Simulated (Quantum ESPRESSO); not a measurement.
## Li2O (Fm-3m): interpolated phonons against the q mesh

How many wavevectors do the phonons of Li2O (Fm-3m) need?

Main program and level: Quantum ESPRESSO 7.5; DFT LDA, scalar-relativistic, plane waves, PseudoDojo norm-conserving pseudopotentials.

**Measured values to reproduce.**

For Li2O, antifluorite (reference compound, spectrum in the supplementary information), “Metastable Cation-Disordered Niobium Tungsten Oxides as Li-ion Battery Anode Materials” (2023, arxiv:2306.08735) gives, by Raman spectroscopy: Raman mode (T2g) about 520 cm⁻¹ [reference compound quoted in passing for comparison; spectrum shown only in the …].

This is a report of a sequence of runs, with most program output left out.

**1. Starting point**

It takes space group Fm-3m (No. 225, cubic). The conventional cell has a = 4.610 Å, b = 4.610 Å, c = 4.610 Å, α = 90.00°, β = 90.00°, γ = 90.00°. Nearest to Li lie 4 O at 2.00 Å. Nearest to O lie 8 Li at 2.00 Å. Farther neighbours and most contacts between anions are not listed.

**2. A first look**

Before anything dear is run, a loose run with smearing shows whether this is a metal and how far the cell is from rest.

probe.in reads:

```
 &control
    calculation='scf',
    prefix='x',
    outdir='./tmp',
    pseudo_dir='./pseudo',
    tprnfor=.true.,
    tstress=.true.,
    verbosity='high',
 /
 &system
    ibrav=2,
    celldm(1)=8.71163743,
    nat=3,
    ntyp=2,
    ecutwfc=84.0,
    occupations='smearing',
    smearing='gaussian',
    degauss=0.01,
 /
 &electrons
    conv_thr=1.0d-07,
    mixing_beta=0.7,
    electron_maxstep=100,
 /
ATOMIC_SPECIES
 Li      6.9400  Li.upf
 O      15.9990  O.upf
ATOMIC_POSITIONS crystal
 Li     0.750000000   0.750000000   0.750000000
 Li     0.250000000   0.250000000   0.250000000
 O      0.000000000   0.000000000   0.000000000
K_POINTS automatic
 6 6 6 0 0 0
```

Command:

```bash
> OMP_NUM_THREADS=1 mpirun -n 4 pw.x -nk 4 -in probe.in > probe.out
```

The job ended after 1.9 s (4 MPI ranks of Arm Neoverse V1, shared host).

Numbers from this step:

```
volume per atom   : 8.164 Å³
pressure          : -6.388 GPa
gap on the k-mesh : 4.840 eV
```

A gap of 4.8 eV opens on this mesh, so the crystal is taken as an insulator; the start stands at -6.4 GPa.

**3. Relaxing the cell and atoms**

The relaxation runs at a cutoff a fifth above that of the response, since stress converges more slowly with the basis than frequencies do. Forces and stress are brought to rest with tight thresholds.

relax.in reads:

```
 &control
    calculation='vc-relax',
    prefix='x',
    outdir='./tmp',
    pseudo_dir='./pseudo',
    tprnfor=.true.,
    tstress=.true.,
    forc_conv_thr=2.0d-05,
    etot_conv_thr=1.0d-07,
    nstep=40,
 /
 &system
    ibrav=2,
    celldm(1)=8.71163743,
    nat=3,
    ntyp=2,
    ecutwfc=101,
    occupations='fixed',
    nbnd=8,
 /
 &electrons
    conv_thr=1.0d-11,
    mixing_beta=0.7,
    electron_maxstep=100,
 /
 &ions
 /
 &cell
    press_conv_thr=0.2,
 /
ATOMIC_SPECIES
 Li      6.9400  Li.upf
 O      15.9990  O.upf
ATOMIC_POSITIONS crystal
 Li     0.750000000   0.750000000   0.750000000
 Li     0.250000000   0.250000000   0.250000000
 O      0.000000000   0.000000000   0.000000000
K_POINTS automatic
 8 8 8 0 0 0
```

Command:

```bash
> OMP_NUM_THREADS=1 mpirun -n 4 pw.x -nk 4 -in relax.in > relax.out
```

It took 16 s on 4 MPI ranks; 63 s of CPU time.

Step by step:

| step | energy less that of the first step (eV) | largest force (eV/Å) | pressure (GPa) | volume (Å³) |
| --- | --- | --- | --- | --- |
| 1 | 0.0000 | 0.0000 | -6.33 | 24.49 |
| 2 | -0.0253 | 0.0000 | -3.95 | 23.71 |
| 3 | -0.0389 | 0.0000 | 0.33 | 22.57 |
| 4 | -0.0389 | 0.0000 | -0.02 | 22.65 |
| 5 | -0.0389 | 0.0000 | 0.00 | 22.65 |
| 6 | -0.0389 | 0.0000 | 0.00 | 22.65 |

| conventional cell, symmetrised | before | after | change |
| --- | --- | --- | --- |
| a (Å) | 4.610 | 4.491 | -2.6 % |
| b (Å) | 4.610 | 4.491 | -2.6 % |
| c (Å) | 4.610 | 4.491 | -2.6 % |
| volume (Å³/atom) | 8.16 | 7.55 | -7.5 % |

Final coordinates:

```
Li O
1.0
    -2.24555    0.00000    2.24555
     0.00000    2.24555    2.24555
    -2.24555    2.24555    0.00000
Li O
2 1
Direct
  0.75000 0.75000 0.75000
  0.25000 0.25000 0.25000
  0.00000 0.00000 0.00000
```

The last row of the table of steps is pw.x's closing run on a basis chosen anew for the final cell, so its energy can jump.

Numbers from this step:

| Property | Result |
| --- | --- |
| volume per atom | 7.549 Å³ |
| pressure | -0.001 GPa |
| gap on the k-mesh | 4.984 eV |

The volume changes by -7.5 % from the cell with which this run began.

**4. Ground state**

The response is built on this ground state, so it is converged far tighter than an energy would need. With a gap, occupations are fixed, which also allows the response to an electric field.

scf.in reads:

```
 &control
    calculation='scf',
    prefix='x',
    outdir='./tmp',
    pseudo_dir='./pseudo',
    tprnfor=.true.,
    tstress=.true.,
 /
 &system
    ibrav=2,
    celldm(1)=8.48694095,
    nat=3,
    ntyp=2,
    ecutwfc=84.0,
    occupations='fixed',
    nbnd=8,
 /
 &electrons
    conv_thr=1.0d-12,
    mixing_beta=0.7,
    electron_maxstep=100,
 /
ATOMIC_SPECIES
 Li      6.9400  Li.upf
 O      15.9990  O.upf
ATOMIC_POSITIONS crystal
 Li     0.750000000   0.750000000   0.750000000
 Li     0.250000000   0.250000000   0.250000000
 O      0.000000000   0.000000000   0.000000000
K_POINTS automatic
 8 8 8 0 0 0
```

Command:

```bash
> OMP_NUM_THREADS=1 mpirun -n 4 pw.x -nk 4 -in scf.in > scf.out
```

Wall time 3.5 s (4 MPI ranks); 14 s of CPU time.

Read from the output:

| Property | Result |
| --- | --- |
| pressure | -0.032 GPa |

The cell stands at -0.032 GPa, close enough for phonons.

**5. Linear response on the mesh**

Linear response treats each wavevector in the unit cell, with no supercell; the 4×4×4 mesh fixes the range of the force constants to be had.

ph.in reads:

```
phonons
 &inputph
    prefix='x',
    outdir='./tmp',
    fildyn='x.dyn',
    tr2_ph=1.0d-18,
    epsil=.true.,
    ldisp=.true.,
    nq1=4,
    nq2=4,
    nq3=4,
 /
```

Command:

```bash
> OMP_NUM_THREADS=1 mpirun -n 4 ph.x -nk 4 -in ph.in > ph.out
```

The job ended after 22 min (4 MPI ranks; 90 min of CPU time).

Read from the output:

```yaml
miss_of_the_charge_sum_rule: 3.60e-4 e
largest_acoustic_frequency_at_the_zone_centre_before_the_sum_rule: 0.41 cm⁻¹
highest_optical_zone_centre_mode_no_lo_to_term: 562.8 cm⁻¹
lowest_optical_zone_centre_mode: 481.0 cm⁻¹
mean_high_frequency_dielectric_constant: 2.897
largest_born_charge_in_size_third_of_the_trace: 1.778 e
lowest_mode_on_the_q_mesh_acoustic_ones_at_the_zone_centre_apart: 193.1 cm⁻¹
```

Frequencies (cm⁻¹) at each irreducible wavevector; negative means imaginary. Frequencies by wavevector:

| q (fractions) | star | mode 1 | mode 2 | mode 3 | mode 4 | mode 5 | mode 6 | mode 7 | mode 8 | mode 9 |
| --- | --- | --- | --- | --- | --- | --- | --- | --- | --- | --- |
| 0 0 0 | 1 | 0.41 | 0.41 | 0.41 | 481 | 481 | 481 | 562.8 | 562.8 | 562.8 |
| 0 0 0.25 | 8 | 193.1 | 193.1 | 280.8 | 481.2 | 481.2 | 541.4 | 541.4 | 560.8 | 698 |
| 0 0 -0.5 | 4 | 289.2 | 289.2 | 438.2 | 482.8 | 482.8 | 508.6 | 508.6 | 589.3 | 595.1 |
| 0 0.25 0.25 | 6 | 193.2 | 193.2 | 344.8 | 440.5 | 448.4 | 448.4 | 592.2 | 592.2 | 746.9 |
| 0 0.25 -0.5 | 24 | 302.2 | 332.1 | 347.4 | 412.9 | 417.8 | 476.1 | 583.7 | 605.5 | 702.2 |
| 0 0.25 -0.25 | 12 | 252.3 | 301.8 | 401 | 442.9 | 450.1 | 481.9 | 531.4 | 621.3 | 671.2 |
| 0 -0.5 -0.5 | 3 | 263.9 | 307.6 | 307.6 | 386.3 | 386.3 | 488.7 | 619.8 | 619.8 | 756.8 |
| 0.25 -0.5 -0.25 | 6 | 281.9 | 291.1 | 395.6 | 443.1 | 443.1 | 490.7 | 490.7 | 671.7 | 689 |

Born charge (rows field, columns displacement), before the sum rule (e), principal values of the symmetric part by kind of site:

| atom | atoms with these values | low | middle | high | mean |
| --- | --- | --- | --- | --- | --- |
| Li1 | 2 | 0.89 | 0.89 | 0.89 | 0.89 |
| O3 | 1 | -1.78 | -1.78 | -1.78 | -1.78 |

In full for O3:

```
-1.78  0.00  0.00
 0.00 -1.78  0.00
 0.00  0.00 -1.78
```

High-frequency dielectric tensor:

```
2.90 0.00 0.00
0.00 2.90 0.00
0.00 0.00 2.90
```

The acoustic modes at Γ come out as far as 0.4 cm⁻¹ from zero, where they should vanish, a small numerical error; the Born charges miss their sum rule by 3.6e-4 e, which is good.

**6. Force constants in real space**

The dynamical matrices of the mesh are Fourier-transformed to force constants in real space, after the long-range dipole part is taken out.

q2r.in reads:

```
 &input
    fildyn='x.dyn',
    zasr='simple',
    flfrc='x.fc',
 /
```

Command:

```bash
> q2r.x < q2r.in > q2r.out
```

It took 0.49 s on 1 thread.

**7. Interpolated phonon bands**

From the force constants any wavevector is cheap; points of the mesh come back as solved, but for the sum rule and, in polar crystals, the LO-TO term at Γ; the rest is interpolation.

matdyn.in reads:

```
 &input
    asr='simple',
    flfrc='x.fc',
    flfrq='x.freq',
    flvec='x.modes',
    q_in_band_form=.true.,
    q_in_cryst_coord=.true.,
 /
8
  0.0000000   0.0000000   0.0000000  12  ! GAMMA
 -0.0000000   0.5000000   0.5000000  12  ! X
 -0.0000000   0.6250000   0.3750000   1  ! U
 -0.3750000   0.3750000   0.0000000  12  ! K
  0.0000000   0.0000000   0.0000000  12  ! GAMMA
 -0.0000000   0.5000000   0.0000000  12  ! L
 -0.2500000   0.5000000   0.2500000  12  ! W
 -0.0000000   0.5000000   0.5000000   1  ! X
```

Command:

```bash
> matdyn.x -in matdyn.in > matdyn.out
```

It took 0.51 s on 1 thread.

Read from the output:

```yaml
lowest_frequency_on_the_path: 0 cm⁻¹
```

Matdyn.x, sum rule simple. Phonon branches along the path, in cm⁻¹:

| point | branch 1 | branch 2 | branch 3 | branch 4 | branch 5 | branch 6 | branch 7 | branch 8 | branch 9 |
| --- | --- | --- | --- | --- | --- | --- | --- | --- | --- |
| Γ | 0 | 0 | 0 | 481 | 481 | 563 | 563 | 563 | 742 |
| halfway | 193 | 193 | 345 | 440 | 448 | 448 | 592 | 592 | 747 |
| X | 264 | 308 | 308 | 386 | 386 | 489 | 620 | 620 | 757 |
| halfway | 267 | 321 | 326 | 381 | 402 | 483 | 612 | 618 | 744 |
| U | 274 | 355 | 366 | 373 | 431 | 467 | 592 | 616 | 714 |
| jump to K | 274 | 355 | 366 | 373 | 431 | 467 | 592 | 616 | 714 |
| halfway | 206 | 246 | 331 | 448 | 495 | 508 | 522 | 600 | 694 |
| Γ | 0 | 0 | 0 | 481 | 481 | 563 | 563 | 563 | 742 |
| halfway | 193 | 193 | 281 | 481 | 481 | 541 | 541 | 561 | 698 |
| L | 289 | 289 | 438 | 483 | 483 | 509 | 509 | 589 | 595 |
| halfway | 316 | 327 | 369 | 411 | 464 | 499 | 521 | 633 | 661 |
| W | 282 | 291 | 396 | 443 | 443 | 491 | 491 | 672 | 689 |
| halfway | 270 | 302 | 371 | 391 | 404 | 476 | 585 | 635 | 733 |
| X | 264 | 308 | 308 | 386 | 386 | 489 | 620 | 620 | 757 |

All branches are real along the path.

**8. Density of states**

Sums over the zone need many more wavevectors than were solved, so the interpolation is sampled on a dense mesh.

matdyn.in reads:

```
 &input
    asr='simple',
    flfrc='x.fc',
    dos=.true.,
    fldos='x.dos',
    nk1=17,
    nk2=17,
    nk3=17,
    deltaE=1.0,
 /
```

Command:

```bash
> matdyn.x -in matdyn.in > matdyn.out
```

Elapsed: 20 s, on 1 thread.

This step gave:

* share of modes beyond 3i cm⁻¹ on the dense interpolated mesh: 0
* zero-point energy per atom: 85.18 meV
* heat capacity at 300 K: 16.85 J/(mol atoms K)
* vibrational entropy at 300 K: 11.42 J/(mol atoms K)

The phonon density of states has structure finer than the step of the table below, so its rows give means over 25 cm⁻¹, whole bins alone (the curve runs from 0 to 755 cm⁻¹). Peaks (cm⁻¹: height): total 285.0: 0.0284, 325.0: 0.0225, 370.0: 0.0186, 415.0: 0.0335, 470.0: 0.0385, 530.0: 0.0187, 620.0: 0.0220; Li 285.0: 0.0205, 300.0: 0.0168, 325.0: 0.0131, 485.0: 0.0167, 505.0: 0.0155, 530.0: 0.0170, 620.0: 0.0212; O 325.0: 0.00944, 415.0: 0.0209, 450.0: 0.0180, 470.0: 0.0222.

Tetrahedra. Table of phonon density of states by wavenumber; means over each step; values in 1/cm⁻¹/cell:

| wavenumber (cm⁻¹) | total | Li | O |
| --- | --- | --- | --- |
| 25 | 2.2e-5 | 1.0e-5 | 1.0e-5 |
| 50 | 1.4e-4 | 6.5e-5 | 7.7e-5 |
| 75 | 4.3e-4 | 2.0e-4 | 2.3e-4 |
| 100 | 8.2e-4 | 3.8e-4 | 4.4e-4 |
| 125 | 0.00134 | 6.2e-4 | 7.2e-4 |
| 150 | 0.00203 | 9.5e-4 | 0.00108 |
| 175 | 0.00297 | 0.00141 | 0.00157 |
| 200 | 0.00421 | 0.00202 | 0.00219 |
| 225 | 0.00595 | 0.00292 | 0.00303 |
| 250 | 0.00869 | 0.00446 | 0.00423 |
| 275 | 0.0201 | 0.0136 | 0.00647 |
| 300 | 0.0236 | 0.0149 | 0.00871 |
| 325 | 0.0174 | 0.0102 | 0.00727 |
| 350 | 0.00929 | 0.00516 | 0.00413 |
| 375 | 0.0166 | 0.00802 | 0.00857 |
| 400 | 0.0171 | 0.00704 | 0.0100 |
| 425 | 0.0285 | 0.0115 | 0.0170 |
| 450 | 0.0300 | 0.0145 | 0.0155 |
| 475 | 0.0309 | 0.0158 | 0.0152 |
| 500 | 0.0172 | 0.0133 | 0.00388 |
| 525 | 0.0145 | 0.0132 | 0.00129 |
| 550 | 0.0139 | 0.0134 | 4.7e-4 |
| 575 | 0.0163 | 0.0160 | 2.9e-4 |
| 600 | 0.0171 | 0.0165 | 5.7e-4 |
| 625 | 0.0171 | 0.0164 | 6.7e-4 |
| 650 | 0.00870 | 0.00806 | 6.4e-4 |
| 675 | 0.0108 | 0.00936 | 0.00147 |
| 700 | 0.0113 | 0.00942 | 0.00183 |
| 725 | 0.00957 | 0.00755 | 0.00202 |

Harmonic thermodynamic functions per atom, summed over the density of states scaled to three modes an atom; melting is ignored. Thermodynamic functions:

| T (K) | F_vib (meV/atom) | S (J/mol-atom/K) | C_V (J/mol-atom/K) |
| --- | --- | --- | --- |
| 0 | 85.18 | 0 | 0 |
| 50 | 85.17 | 0.087 | 0.316 |
| 100 | 84.95 | 0.963 | 2.99 |
| 200 | 81.75 | 5.661 | 11.38 |
| 300 | 72.89 | 11.42 | 16.85 |
| 400 | 58.25 | 16.71 | 19.79 |
| 500 | 38.48 | 21.32 | 21.43 |
| 600 | 14.26 | 25.32 | 22.42 |
| 700 | -13.84 | 28.83 | 23.05 |
| 800 | -45.36 | 31.94 | 23.47 |
| 900 | -79.93 | 34.72 | 23.77 |
| 1000 | -117.2 | 37.23 | 23.98 |

At 300 K the heat capacity has reached 68 % of the Dulong-Petit value.

**9. Modes with the sum rule**

A rigid shift of the crystal must cost nothing, but grids and finite bases break this; the acoustic sum rule is imposed before the matrix is diagonalised again. With Born charges the intensities follow, and the static dielectric tensor.

dynmat.in reads:

```
 &input
    fildyn='x.dyn1',
    asr='simple',
    fileig='dynmat.eig',
    lperm=.true.,
 /
```

Command:

```bash
> dynmat.x -in dynmat.in > dynmat.out
```

It took 0.47 s on 1 thread.

Read from the output:

* mean static dielectric constant: 6.890

Unit eigenvectors of the mass-weighted matrix after the sum rule; no LO-TO term. Modes at Γ, with each element's share of the kinetic energy:

| mode | frequency (cm⁻¹) | symmetry | Li % | O % |
| --- | --- | --- | --- | --- |
| 1 | 0.0 | acoustic | 46 | 54 |
| 2 | 0.0 | acoustic | 46 | 54 |
| 3 | 0.0 | acoustic | 46 | 54 |
| 4 | 481.0 | T1u | 54 | 46 |
| 5 | 481.0 | T1u | 54 | 46 |
| 6 | 481.0 | T1u | 54 | 46 |
| 7 | 562.8 | T2g | 100 | 0 |
| 8 | 562.8 | T2g | 100 | 0 |
| 9 | 562.8 | T2g | 100 | 0 |

Displacements in mode 5 (481.0 cm⁻¹), the largest set to 1:
```
Li1 -1.00 -0.15  0.00
Li2 -1.00 -0.15  0.00
O3   0.87  0.13  0.00
```

Displacements in mode 7 (562.8 cm⁻¹), the largest set to 1:
```
Li1  1.00 -0.27  0.38
Li2 -1.00  0.27 -0.38
O3   0.00  0.00  0.00
```

Degenerate modes summed, no LO-TO term. Infrared lines, with heights relative to the strongest:

| position (cm⁻¹) | lines merged | label | IR intensity, relative |
| --- | --- | --- | --- |
| 481 | 3 | T1u | 100 |
| 563 | 3 | T2g | 0.0 |

Static dielectric tensor (ions relaxed, fixed cell):

```
6.89 0.00 0.00
0.00 6.89 0.00
0.00 0.00 6.89
```

The rule moves no optical mode by more than 0.1 cm⁻¹.

**10. The LO-TO splitting (1 0 0)**

A longitudinal polar mode sets up a macroscopic field that stiffens it; the term hangs on the direction from which q goes to zero.

dynmat.in reads:

```
 &input
    fildyn='x.dyn1',
    asr='simple',
    fileig='dynmat.eig',
    q(1)=1.0,
    q(2)=0.0,
    q(3)=0.0,
 /
```

Command:

```bash
> dynmat.x -in dynmat.in > dynmat.out
```

The job ended after 0.46 s (1 thread).

This step gave:

```yaml
highest_mode_moved_by_the_lo_to_term: 741.9 cm⁻¹
```

Zone-centre frequencies as printed; negative means imaginary. Modes:

| mode | frequency (cm⁻¹) |
| --- | --- |
| 1 | 0 |
| 2 | 0 |
| 3 | 0 |
| 4 | 481 |
| 5 | 481 |
| 6 | 562.8 |
| 7 | 562.8 |
| 8 | 562.8 |
| 9 | 741.9 |

The field moves one mode, from 481 to 742 cm⁻¹; the others stay.

**11. Phonons on a q mesh, q mesh 1×1×1**

Linear response treats each wavevector in the unit cell, with no supercell; the 1×1×1 mesh fixes the range of the force constants to be had.

It starts from a fresh copy of the ground state of step 4.

Edit ph.in of step 5 so:

```diff
@@ -8,5 +8,5 @@
     ldisp=.true.,
-    nq1=4,
-    nq2=4,
-    nq3=4,
+    nq1=1,
+    nq2=1,
+    nq3=1,
  /
```

Command:

```bash
> OMP_NUM_THREADS=1 mpirun -n 4 ph.x -nk 4 -in ph.in > ph.out
```

Wall time 54 s (4 MPI ranks); 3.6 min of CPU time.

Read from the output:

```
lowest mode on the q mesh (acoustic ones at the zone centre apart) : 481.0 cm⁻¹
```

Frequencies (cm⁻¹) at each irreducible wavevector; negative means imaginary. Frequencies by wavevector:

| q (fractions) | star | mode 1 | mode 2 | mode 3 | mode 4 | mode 5 | mode 6 | mode 7 | mode 8 | mode 9 |
| --- | --- | --- | --- | --- | --- | --- | --- | --- | --- | --- |
| 0 0 0 | 1 | 0.41 | 0.41 | 0.41 | 481 | 481 | 481 | 562.8 | 562.8 | 562.8 |

**12. Force constants in real space, q mesh 1×1×1**

q2r.in is that of step 6.

Command:

```bash
> q2r.x < q2r.in > q2r.out
```

Wall time 0.46 s (1 thread).

**13. Dispersion, q mesh 1×1×1**

matdyn.in reads:

```
 &input
    asr='simple',
    flfrc='x.fc',
    flfrq='x.freq',
    flvec='x.modes',
    q_in_band_form=.true.,
    q_in_cryst_coord=.true.,
 /
8
  0.0000000   0.0000000   0.0000000  12  ! GAMMA
 -0.0000000   0.5000000   0.5000000  12  ! X
 -0.0000000   0.6250000   0.3750000   1  ! U
 -0.3750000   0.3750000   0.0000000  12  ! K
  0.0000000   0.0000000   0.0000000  12  ! GAMMA
 -0.0000000   0.5000000   0.0000000  12  ! L
 -0.2500000   0.5000000   0.2500000  12  ! W
 -0.0000000   0.5000000   0.5000000   1  ! X
```

Command:

```bash
> matdyn.x -in matdyn.in > matdyn.out
```

Run time: 0.47 s. Hardware: 1 thread.

Matdyn.x, sum rule simple. Phonon branches along the path, in cm⁻¹:

| point | branch 1 | branch 2 | branch 3 | branch 4 | branch 5 | branch 6 | branch 7 | branch 8 | branch 9 |
| --- | --- | --- | --- | --- | --- | --- | --- | --- | --- |
| Γ | 0 | 0 | 0 | 481 | 481 | 563 | 563 | 563 | 742 |
| halfway | 216 | 216 | 219 | 466 | 466 | 534 | 534 | 534 | 710 |
| X | 328 | 328 | 371 | 434 | 434 | 502 | 502 | 502 | 610 |
| halfway | 328 | 328 | 373 | 439 | 439 | 498 | 498 | 498 | 611 |
| U | 324 | 324 | 375 | 455 | 455 | 485 | 486 | 486 | 614 |
| jump to K | 324 | 324 | 367 | 455 | 455 | 455 | 486 | 486 | 641 |
| halfway | 226 | 226 | 230 | 469 | 469 | 526 | 526 | 526 | 710 |
| Γ | 0 | 0 | 0 | 481 | 481 | 563 | 563 | 563 | 742 |
| halfway | 190 | 190 | 192 | 472 | 472 | 537 | 537 | 537 | 720 |
| L | 288 | 288 | 318 | 469 | 469 | 477 | 495 | 495 | 675 |
| halfway | 307 | 307 | 340 | 469 | 469 | 474 | 483 | 483 | 658 |
| W | 328 | 328 | 381 | 469 | 469 | 469 | 469 | 469 | 614 |
| halfway | 328 | 328 | 375 | 444 | 444 | 493 | 493 | 493 | 612 |
| X | 328 | 328 | 371 | 434 | 434 | 502 | 502 | 502 | 610 |

**14. Sums over the zone, q mesh 1×1×1**

matdyn.in reads:

```
 &input
    asr='simple',
    flfrc='x.fc',
    dos=.true.,
    fldos='x.dos',
    nk1=17,
    nk2=17,
    nk3=17,
    deltaE=1.0,
 /
```

Command:

```bash
> matdyn.x -in matdyn.in > matdyn.out
```

It took 18 s on 1 thread.

The phonon density of states has structure finer than the step of the table below, so its rows give means over 25 cm⁻¹, whole bins alone (the curve runs from 0 to 740 cm⁻¹). Peaks (cm⁻¹: height): total 324.0: 0.0431, 468.0: 0.223; Li 468.0: 0.193; O 324.0: 0.0399, 468.0: 0.0305.

Tetrahedra. Phonon density of states against wavenumber; means over each step; values in 1/cm⁻¹/cell:

| wavenumber (cm⁻¹) | total | Li | O |
| --- | --- | --- | --- |
| 25 | 2.5e-5 | 1.1e-5 | 1.4e-5 |
| 50 | 1.9e-4 | 8.6e-5 | 1.0e-4 |
| 75 | 5.1e-4 | 2.3e-4 | 2.8e-4 |
| 100 | 9.6e-4 | 4.3e-4 | 5.3e-4 |
| 125 | 0.00160 | 7.0e-4 | 9.0e-4 |
| 150 | 0.00244 | 0.00104 | 0.00140 |
| 175 | 0.00357 | 0.00146 | 0.00211 |
| 200 | 0.00511 | 0.00198 | 0.00313 |
| 225 | 0.00731 | 0.00262 | 0.00469 |
| 250 | 0.0107 | 0.00342 | 0.00729 |
| 275 | 0.0175 | 0.00451 | 0.0130 |
| 300 | 0.0297 | 0.00511 | 0.0246 |
| 325 | 0.0266 | 0.00317 | 0.0235 |
| 350 | 0.00791 | 0.00244 | 0.00546 |
| 375 | 0.00603 | 0.00150 | 0.00453 |
| 400 | 1.2e-5 | 2.1e-6 | 9.4e-6 |
| 425 | 5.5e-4 | 5.3e-4 | 1.3e-5 |
| 450 | 0.0315 | 0.0285 | 0.00299 |
| 475 | 0.0846 | 0.0733 | 0.0113 |
| 500 | 0.0484 | 0.0472 | 0.00115 |
| 525 | 0.0254 | 0.0253 | 7.5e-5 |
| 550 | 0.0106 | 0.0106 | 1.8e-6 |
| 575 | 1.6e-4 | 1.6e-4 | 0 |
| 600 | 1.9e-4 | 1.6e-4 | 3.2e-5 |
| 625 | 0.00639 | 0.00501 | 0.00138 |
| 650 | 0.00931 | 0.00672 | 0.00258 |
| 675 | 0.00984 | 0.00649 | 0.00336 |
| 700 | 0.00905 | 0.00546 | 0.00358 |
| 725 | 0.00491 | 0.00276 | 0.00214 |

**15. The two compared: q mesh 4x4x4 and q mesh 1x1x1**

Numbers from this step:

```
root-mean-square difference on the path : 61.5 cm⁻¹
largest difference on the path          : 202.3 cm⁻¹
```

The two runs side by side. Further quantities:

| quantity | q mesh 4x4x4 | q mesh 1x1x1 |
| --- | --- | --- |
| CPU time (s, shared host) | 5400 | 230 |

[end of part 1 of 2]

[Host names and launcher messages were left out of these logs when they were recorded.]

[Logs are printed without paths, hosts, clocks, repeated set-up lines and the standing remarks that a program may print on its own settings, such as how far it seeks lower states.]

[Hosts, paths, dates, database ids (printed as entryN), source tags and the programs' standing remarks are cut or masked in the printed files.]
